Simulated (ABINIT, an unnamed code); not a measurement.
# NbC (Niobocarbide): phonons by linear response, part 2 of 4

How does NbC (Niobocarbide) vibrate, and is this structure a minimum?

ABINIT 10.8.3; DFT PBE, scalar-relativistic, plane waves, PseudoDojo norm-conserving pseudopotentials.

So far. Step 3 (Relaxation): The volume changes by +1.2 % in this run and stands +1.2 % from the first cell. Step 4 (Self-consistent run for the response): The cell stands at -0.75 GPa: the relaxation ran with a smoothed and higher cutoff, and the difference is a stress of the finite basis. The relaxed cell has a = 4.486 Å (conventional setting).

## 5. Linear response at Γ

At q = 0 one unit cell holds all displacements. The response is solved for single atoms along the cell's directions, and symmetry skips those that follow from others. The crystal is treated as a metal, which screens a static field, so no field response is asked.

Contents of dfpt_gamma.abi:

```

# common to the responses
getwfk_filepath "gso_WFK"
kptopt 2
nqpt 1
qpt 0.0 0.0 0.0
asr 0
chneut 0

# displacements
rfphon 1
rfatpol 1 2
rfdir 1 1 1
tolvrs 1.0d-10
prtwf 0
prtpot 1

# basis, mesh and filling
ecut 37.0
ngkpt 10 10 10
nshiftk 1
shiftk 0.0 0.0 0.0
istwfk *1
occopt 7
tsmear 0.01
nband 15
nstep 100
diemac 1000000.0
prtebands 0
prtgsr 0

# cell and atoms
acell 5.994742555 5.994742555 5.994742555
rprim 
    0.0 0.7071067812 0.7071067812
    0.7071067812 0.0 0.7071067812
    0.7071067812 0.7071067812 0.0
ntypat 2
znucl 41 6
natom 2
typat 1 2
xred 
    0.0 0.0 0.0
    0.5 0.5 0.5
pp_dirpath "./pseudo"
pseudos "Nb.upf, C.upf"
```

On the command line:

```
OMP_NUM_THREADS=1 mpirun -n 4 abinit dfpt_gamma.abi > dfpt_gamma.log
```

Numbers of over 12 decimals in the logs are rounded to 6 here.

dfpt_gamma.abo, the main output file:

```text
[banners, grids, parts of the stress and lines that vanish by symmetry left out]
- input  file    -> dfpt_gamma.abi
- output file    -> dfpt_gamma.abo
- root for input  files -> dfpt_gammai
- root for output files -> dfpt_gammao

 Symmetries : space group Fm -3 m (#225); Bravais cF (face-center cubic)
================================================================================
 Values of the parameters that define the memory need of the present run (RF).
     intxc =       0      iscf =       7    lmnmax =       6     lnmax =       6
     mgfft =      36  mpssoang =       3    mqgrid =    3001     natom =       2
  nloc_mem =       1    nspden =       1   nspinor =       1    nsppol =       1
      nsym =      48    n1xccc =    2501    ntypat =       2    occopt =       7
   xclevel =       2
-    mband =          15        mffmem =           1         mkmem =         126
-   mkqmem =         126        mk1mem =         126           mpw =        1660
      nfft =       46656          nkpt =         504
- my_mband =          15
================================================================================
================================================================================

--------------------------------------------------------------------------------
------------- Echo of variables that govern the present computation ------------
--------------------------------------------------------------------------------
-
- outvars: echo of selected default values
-   iomode0 =  0 , fftalg0 =312 , wfoptalg0 =  0
-
- outvars: echo of global parameters not present in the input file
-  max_nthreads =    1
-
 -outvars: echo values of preprocessed input variables
 [... echo left out ...]
================================================================================

 chkinp: Checking input parameters for consistency.

[...]
== DATASET  1 ==================================================================
-   mpi_nproc: 4, omp_nthreads: 1 (-1 if OMP is not activated)

--- !DatasetInfo
iteration_state: {dtset: 1, }
dimensions: {natom: 2, nkpt: 504, mband: 15, nsppol: 1, nspinor: 1, nspden: 1, mpw: 1660, }
cutoff_energies: {ecut:  37.0, pawecutdg:  -1.0, }
electrons: {nelect:   1.70000000E+01, charge:   0.00000000E+00, occopt:   7.00000000E+00, tsmear:   1.00000000E-02, }
meta: {optdriver: 1, rfphon: 1, }
...

 mkfilename: getwfk from: gso_WFK

 Real(R)+Recip(G) space primitive vectors, cartesian coordinates (Bohr,Bohr^-1):
 R(1)=  0.0000000  4.2389231  4.2389231  G(1)= -0.1179545  0.1179545  0.1179545
 R(2)=  4.2389231  0.0000000  4.2389231  G(2)=  0.1179545 -0.1179545  0.1179545
 R(3)=  4.2389231  4.2389231  0.0000000  G(3)=  0.1179545  0.1179545 -0.1179545
 Unit cell volume ucvol=  1.5233392E+02 bohr^3
 Angles (23,13,12)=  6.00000000E+01  6.00000000E+01  6.00000000E+01 degrees
 setup1 : take into account q-point for computing boxcut.

 getcut: wavevector=  0.0000  0.0000  0.0000  ngfft=  36  36  36
         ecut(hartree)=     37.000   => boxcut(ratio)=   2.19314

--- Pseudopotential description ------------------------------------------------
- pspini: atom type   1  psp file is ./pseudo/Nb.upf

- pspini: atom type   2  psp file is ./pseudo/C.upf

   3.40315009E+02                                ecore*ucvol(ha*bohr**3)
--------------------------------------------------------------------------------

 ==>  initialize data related to q vector <==

 The list of irreducible perturbations for this q vector is:
    1)    idir= 1    ipert=   1
    2)    idir= 1    ipert=   2

[...]
The perturbation idir=   2  ipert=   1 is
 symmetric of a previously calculated perturbation.
 So, its SCF calculation is not needed.

 The perturbation idir=   3  ipert=   1 is
 symmetric of a previously calculated perturbation.
 So, its SCF calculation is not needed.

 The perturbation idir=   2  ipert=   2 is
 symmetric of a previously calculated perturbation.
 So, its SCF calculation is not needed.

 The perturbation idir=   3  ipert=   2 is
 symmetric of a previously calculated perturbation.
 So, its SCF calculation is not needed.

--------------------------------------------------------------------------------
 Perturbation wavevector (in red.coord.)   0.000000  0.000000  0.000000
 Perturbation : displacement of atom   1   along direction   1
 Found     4 symmetries that leave the perturbation invariant.

[...]
dfpt_looppert : total number of electrons, from k and k+q
  fully or partially occupied states are    1.700000E+01 and    1.700000E+01.
 Initialisation of the first-order wave-functions :
  ireadwf=   0

--- !BeginCycle
iteration_state: {dtset: 1, }
solver: {iscf: 7, nstep: 100, nline: 4, wfoptalg: 0, }
tolerances: {tolvrs: 1.00E-10, }
...

     iter   2DEtotal(Ha)        deltaE(Ha) residm    vres2
-ETOT  1   4.518899     -1.995E+03 1.090E+01 7.784E+02
 ETOT  2   3.898211     -6.207E-01 2.296E-01 3.227E+01
 ETOT  3   3.884061     -1.415E-02 3.140E-03 2.334E+00
 ETOT  4   3.883284     -7.770E-04 5.024E-04 2.380E-02
 ETOT  5   3.883278     -6.233E-06 1.178E-05 2.205E-04
[...]
At SCF step    9       vres2   =  1.08E-11 < tolvrs=  1.00E-10 =>converged.
[...]
Mean square residual over all n,k,spin=   38.043E-14; max=  65.276E-11

 Thirteen components of 2nd-order total energy (hartree) are
 1,2,3: 0th-order hamiltonian combined with 1st-order wavefunctions
     kin0=   1.54128043E+03 eigvalue=   9.19433339E+01  local=  -1.24047064E+03
 4,5,6: 1st-order hamiltonian combined with 1st and 0th-order wfs
 loc psp =  -1.81919063E+03  Hartree=   4.89247891E+02     xc=  -1.27017528E+02
 note that "loc psp" includes a xc core correction that could be resolved
 7,8,9: eventually, occupation + non-local contributions
    edocc=   2.80911481E+02     enl0=   9.59330536E+02   enl1=  -2.17126037E+03
 1-9 gives the relaxation energy (to be shifted if some occ is /=2.0)
   erelax=  -1.99522550E+03
 10,11,12 Non-relaxation  contributions : frozen-wavefunctions and Ewald
 fr.local=   8.66715724E+02 fr.nonlo=   1.08202942E+03  Ewald=   5.13850063E+01
 13,14 Frozen wf xc core corrections (1) and (2)
 frxc 1  =  -1.67747362E+02  frxc 2 =   1.66725991E+02
 Resulting in :
 2DEtotal=    0.3883277748E+01 Ha. Also 2DEtotal=    0.105669370694E+03 eV
    (2DErelax=   -1.9952255028E+03 Ha. 2DEnonrelax=    1.9991087806E+03 Ha)
    (  non-var. 2DEtotal :    3.8832781418E+00 Ha)

[...]
Perturbation wavevector (in red.coord.)   0.000000  0.000000  0.000000
 Perturbation : displacement of atom   2   along direction   1
 Found     4 symmetries that leave the perturbation invariant.

--------------------------------------------------------------------------------

--------------------------------------------------------------------------------

 dfpt_looppert : total number of electrons, from k and k+q
  fully or partially occupied states are    1.700000E+01 and    1.700000E+01.
 Initialisation of the first-order wave-functions :
  ireadwf=   0

--- !BeginCycle
iteration_state: {dtset: 1, }
solver: {iscf: 7, nstep: 100, nline: 4, wfoptalg: 0, }
tolerances: {tolvrs: 1.00E-10, }
...

     iter   2DEtotal(Ha)        deltaE(Ha) residm    vres2
-ETOT  1   5.025486     -5.573E+02 2.645E+00 4.261E+03
[...]
ETOT  8   3.884311     -2.991E-09 2.360E-08 6.443E-09
 ETOT  9   3.884311     -6.139E-12 1.064E-09 3.130E-11

 At SCF step    9       vres2   =  3.13E-11 < tolvrs=  1.00E-10 =>converged.
[...]
Mean square residual over all n,k,spin=   55.383E-14; max=  10.644E-10

 Thirteen components of 2nd-order total energy (hartree) are
 1,2,3: 0th-order hamiltonian combined with 1st-order wavefunctions
     kin0=   5.79978353E+02 eigvalue=  -4.45596958E+01  local=  -1.92790862E+02
 4,5,6: 1st-order hamiltonian combined with 1st and 0th-order wfs
 loc psp =  -2.37199498E+02  Hartree=   5.67918812E+01     xc=  -1.88878805E+01
 note that "loc psp" includes a xc core correction that could be resolved
 7,8,9: eventually, occupation + non-local contributions
    edocc=   1.69712775E+01     enl0=   1.60974800E+02   enl1=  -8.79756249E+02
 1-9 gives the relaxation energy (to be shifted if some occ is /=2.0)
   erelax=  -5.58477874E+02
 10,11,12 Non-relaxation  contributions : frozen-wavefunctions and Ewald
 fr.local=   6.89543090E+01 fr.nonlo=   4.44873506E+02  Ewald=   5.13850063E+01
 13,14 Frozen wf xc core corrections (1) and (2)
 frxc 1  =  -1.80824121E+01  frxc 2 =   1.52317751E+01
 Resulting in :
 2DEtotal=    0.3884311037E+01 Ha. Also 2DEtotal=    0.105697487923E+03 eV
    (2DErelax=   -5.5847787363E+02 Ha. 2DEnonrelax=    5.6236218467E+02 Ha)
    (  non-var. 2DEtotal :    3.8843112013E+00 Ha)

[...]
---- first-order wavefunction calculations are completed ----

 ==> Compute Derivative Database <==

 [... matrices left out ...]
  Phonon wavevector (reduced coordinates) :  0.00000  0.00000  0.00000
 Phonon energies in Hartree :
   2.967371E-05  2.967371E-05  2.967371E-05  2.360896E-03  2.360896E-03
   2.360896E-03
 Phonon frequencies in cm-1    :
-  6.512627E+00  6.512627E+00  6.512627E+00  5.181568E+02  5.181568E+02
-  5.181568E+02

== END DATASET(S) ==============================================================
================================================================================

 -outvars: echo values of variables after computation
            acell      5.9947425550E+00  5.9947425550E+00  5.9947425550E+00 Bohr
           etotal      3.8843110368E+00
            fcart      0.0000000000E+00  0.0000000000E+00  0.0000000000E+00
           strten      0.0000000000E+00  0.0000000000E+00  0.0000000000E+00
================================================================================
```

Numbers from this step:

```yaml
largest_acoustic_frequency_at_the_zone_centre_before_the_sum_rule: 6.51 cm⁻¹
highest_optical_zone_centre_mode_no_lo_to_term: 518.2 cm⁻¹
lowest_optical_zone_centre_mode: 518.2 cm⁻¹
```

The acoustic modes at Γ come out as far as 6.5 cm⁻¹ from zero, where they should vanish, a small numerical error.

## 6. Linear response on the mesh

Linear response treats each wavevector of the 2×2×2 mesh in the unit cell; the first-order potentials are kept for the electron-phonon matrix elements.

Contents of dfpt_q.abi:

```
ndtset 2

# wavevectors
qpt1 0.5 0.0 0.0
qpt2 0.5 0.5 0.0

# displacements
getwfk_filepath "gso_WFK"
getwfq_filepath "gso_WFK"
kptopt 3
nqpt 1
rfphon 1
rfatpol 1 2
rfdir 1 1 1
tolvrs 1.0d-10
prtwf 0
prtpot 1

# basis, mesh and filling
ecut 37.0
ngkpt 10 10 10
nshiftk 1
shiftk 0.0 0.0 0.0
istwfk *1
occopt 7
tsmear 0.01
nband 15
nstep 100
diemac 1000000.0
prtebands 0
prtgsr 0

# cell and atoms
acell 5.994742555 5.994742555 5.994742555
rprim 
    0.0 0.7071067812 0.7071067812
    0.7071067812 0.0 0.7071067812
    0.7071067812 0.7071067812 0.0
ntypat 2
znucl 41 6
natom 2
typat 1 2
xred 
    0.0 0.0 0.0
    0.5 0.5 0.5
pp_dirpath "./pseudo"
pseudos "Nb.upf, C.upf"
```

On the command line:

```
OMP_NUM_THREADS=1 mpirun -n 4 abinit dfpt_q.abi > dfpt_q.log
```

dfpt_q.abo, the main output file:

```text
[banners, grids, parts of the stress and lines that vanish by symmetry left out]
- input  file    -> dfpt_q.abi
- output file    -> dfpt_q.abo
- root for input  files -> dfpt_qi
[...]
DATASET    1 : space group Fm -3 m (#225); Bravais cF (face-center cubic)
[...]
nfft =       46656          nkpt =        1000
[...]
DATASET    2 : space group Fm -3 m (#225); Bravais cF (face-center cubic)
[...]
nfft =       46656          nkpt =        1000
[...]
== DATASET  1 ==================================================================
[...]
cutoff_energies: {ecut:  37.0, pawecutdg:  -1.0, }
[...]
Perturbation : displacement of atom   1   along direction   1
[...]
-ETOT  1   6.086410     -2.304E+03 1.064E+01 2.571E+04
 ETOT  2   6.564199      4.778E-01 1.964E-01 2.883E+04
 ETOT  3   2.602103     -3.962E+00 5.716E-03 9.472E+01
 ETOT  4   2.588788     -1.332E-02 1.944E-04 2.846E-01
 ETOT  5   2.588717     -7.090E-05 9.876E-06 9.668E-03
[...]
At SCF step   12       vres2   =  1.93E-11 < tolvrs=  1.00E-10 =>converged.
[...]
Perturbation : displacement of atom   1   along direction   2
[...]
-ETOT  1   1.912789     -2.020E+03 1.106E+01 2.196E+02
[...]
At SCF step    9       vres2   =  7.39E-12 < tolvrs=  1.00E-10 =>converged.
[...]
Perturbation : displacement of atom   2   along direction   1
[...]
-ETOT  1   11.996058836290     -5.798E+02 2.366E+00 5.521E+04
[...]
At SCF step   11       vres2   =  3.28E-11 < tolvrs=  1.00E-10 =>converged.
[...]
Perturbation : displacement of atom   2   along direction   2
[...]
-ETOT  1   6.825069     -5.577E+02 1.704E+00 5.322E+03
[...]
At SCF step   11       vres2   =  1.88E-12 < tolvrs=  1.00E-10 =>converged.
[...]
Phonon wavevector (reduced coordinates) :  0.50000  0.00000  0.00000
 Phonon energies in Hartree :
[...]
Phonon frequencies in cm-1    :
-  1.055158E+02  1.055158E+02  1.586379E+02  5.800904E+02  5.800904E+02
-  6.441564E+02
[...]
== DATASET  2 ==================================================================
[...]
cutoff_energies: {ecut:  37.0, pawecutdg:  -1.0, }
[...]
Perturbation : displacement of atom   1   along direction   1
[...]
-ETOT  1   7.740771     -2.202E+03 1.052E+01 4.947E+03
[...]
At SCF step   11       vres2   =  1.09E-11 < tolvrs=  1.00E-10 =>converged.
[...]
Perturbation : displacement of atom   2   along direction   1
[...]
-ETOT  1   7.447027     -5.748E+02 2.826E+00 1.831E+04
[...]
ETOT 10   5.014547     -1.567E-10 4.232E-11 2.147E-09
 ETOT 11   5.014547      2.615E-12 5.202E-12 1.923E-11
 At SCF step   11       vres2   =  1.92E-11 < tolvrs=  1.00E-10 =>converged.
[...]
Phonon wavevector (reduced coordinates) :  0.50000  0.50000  0.00000
 Phonon energies in Hartree :
[...]
Phonon frequencies in cm-1    :
-  2.035812E+02  2.035812E+02  2.356325E+02  5.359110E+02  5.359110E+02
-  5.785090E+02
[...]
strten1     0.0000000000E+00  0.0000000000E+00  0.0000000000E+00
           strten2     0.0000000000E+00  0.0000000000E+00  0.0000000000E+00
================================================================================
```

Read from the output:

* lowest mode on the q mesh (acoustic ones at the zone centre apart): 105.5 cm⁻¹

Frequencies (cm⁻¹) before the sum rule at the irreducible wavevectors but Γ, which is solved apart; negative means imaginary. Frequencies by wavevector:

| q (fractions) | star | mode 1 | mode 2 | mode 3 | mode 4 | mode 5 | mode 6 |
| --- | --- | --- | --- | --- | --- | --- | --- |
| 0.5 0 0 | 4 | 105.5 | 105.5 | 158.6 | 580.1 | 580.1 | 644.2 |
| 0.5 0.5 0 | 3 | 203.6 | 203.6 | 235.6 | 535.9 | 535.9 | 578.5 |

[end of part 2 of 4]

[Host names and launcher messages were left out of these logs when they were recorded.]

[Logs are printed without paths, hosts, clocks, repeated set-up lines and the standing remarks that a program may print on its own settings, such as how far it seeks lower states.]

[Hosts, paths, dates, database ids (printed as entryN), source tags and the programs' standing remarks are cut or masked in the printed files.]
